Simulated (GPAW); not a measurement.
Consider Nb2N (P-3m1).

```xyz
3
Lattice="3.1574 0.0000 0.0000 -1.5787 2.7344 0.0000 0.0000 0.0000 4.8567" Properties=species:S:1:pos:R:3 pbc="T T T"
Nb    0.0000    1.8229    3.6308
Nb    1.5787    0.9115    1.2259
N     0.0000    0.0000    2.4283
```

Absorber: atom 1, with 3 N at 2.18 Å (pyramidal, site symmetry 3m). Method: GPAW, LDA, excited-electron core hole (neutral cell), 24-atom cell with 7.3 Å between holes, 3×3×3 k points, dipole transitions, Gaussian full width 1.66 eV up to 4 eV, rising linearly to 3.5 eV at 25 eV.

What does the Nb L₃ edge look like?

Main maxima up to 30 eV above the zero (height): 1.4 eV (3.46), 12.4 eV (0.61) and 27.4 eV (0.55). At an L edge the dipole rule selects empty d (and weakly s) states on the absorber, and the strong line at the onset measures the empty part of its d band. 

The Nb L₃ spectrum (energy from the lowest empty level; intensity scaled to a mean of 1 over the first 20 eV; polarised curves are means over the symmetry-equivalent atoms):

```csv
E (eV),isotropic,ε ⊥ c,ε ∥ c
-2.0,0.01,0.01,0.01
-1.5,0.04,0.05,0.04
-1.0,0.21,0.21,0.20
-0.5,0.69,0.70,0.66
0.0,1.55,1.58,1.48
0.5,2.55,2.60,2.45
1.0,3.27,3.33,3.15
1.5,3.45,3.50,3.37
2.0,3.30,3.31,3.28
2.5,3.03,3.01,3.07
3.0,2.71,2.70,2.75
3.5,2.30,2.30,2.29
4.0,1.81,1.82,1.78
4.5,1.36,1.37,1.33
5.0,1.01,1.01,1.00
5.5,0.73,0.72,0.75
6.0,0.53,0.51,0.57
6.5,0.43,0.41,0.46
7.0,0.40,0.39,0.42
7.5,0.41,0.41,0.43
8.0,0.42,0.41,0.43
8.5,0.40,0.40,0.41
9.0,0.38,0.38,0.39
9.5,0.38,0.38,0.38
10.0,0.42,0.43,0.41
10.5,0.48,0.49,0.45
11.0,0.54,0.56,0.49
11.5,0.58,0.61,0.52
12.0,0.60,0.63,0.55
12.5,0.61,0.62,0.58
13.0,0.60,0.60,0.61
13.5,0.58,0.56,0.63
14.0,0.56,0.53,0.62
14.5,0.52,0.49,0.59
15.0,0.49,0.45,0.55
15.5,0.46,0.43,0.51
16.0,0.44,0.42,0.47
16.5,0.43,0.41,0.45
17.0,0.43,0.42,0.44
17.5,0.43,0.43,0.44
18.0,0.44,0.44,0.45
18.5,0.46,0.46,0.46
19.0,0.48,0.49,0.47
19.5,0.50,0.51,0.48
20.0,0.51,0.52,0.48
20.5,0.51,0.52,0.49
21.0,0.51,0.51,0.50
21.5,0.51,0.51,0.51
22.0,0.51,0.50,0.52
22.5,0.51,0.50,0.53
23.0,0.50,0.49,0.52
23.5,0.49,0.48,0.51
24.0,0.48,0.47,0.50
24.5,0.48,0.47,0.49
25.0,0.48,0.48,0.49
25.5,0.49,0.49,0.49
26.0,0.51,0.52,0.50
26.5,0.53,0.54,0.51
27.0,0.54,0.56,0.51
27.5,0.55,0.56,0.51
28.0,0.54,0.56,0.50
28.5,0.52,0.54,0.48
29.0,0.49,0.50,0.45
29.5,0.45,0.47,0.43
30.0,0.42,0.43,0.40
30.5,0.40,0.40,0.38
31.0,0.38,0.38,0.37
31.5,0.37,0.38,0.37
32.0,0.38,0.38,0.38
```

Only the L₃ part is meant: spin–orbit coupling of the core level isn't computed and the L₂ copy isn't added. The script folds with a Gaussian, whereas the core hole's own line is a Lorentzian, so the onset is too steep and the first peak too high. The mesh is coarse (0.33 Å⁻¹ between points), so small maxima may be mesh ripples. The structure is a computed Materials Project entry and may be a hypothetical form.

What the underlying runs cost (GPAW, LDA, Nb2N, cutoff 500 eV), all on 4 MPI ranks of Arm Neoverse V2, shared host:

| run | atoms | k-mesh | spectrum's k-mesh | empty bands | core hole | wall time |
| --- | --- | --- | --- | --- | --- | --- |
| SCF | 3 | 9×9×5 | – | – | – | 14 s |
| core-level spectrum | 24 | 3×3×3 | 3×3×3 | 282 | XCH | 16 min |

[Banner, clock and machine lines of the logs are left out without a mark of their own.]

[Logs are printed without paths, hosts, clocks, repeated set-up lines and the standing remarks that a program may print on its own settings, such as how far it seeks lower states.]

[Hosts, paths, dates, database ids (printed as entryN), source tags and the programs' standing remarks are cut or masked in the printed files.]

[Lists of maxima count a maximum above −3 eV only where it reaches 4 % of the highest in the window and stands out from its surroundings by 2 % of it (1.5 % where it reaches 55 %); shoulders and weaker maxima are passed over, and of the rest the first, up to two pre-edge ones and the few strongest are named.]
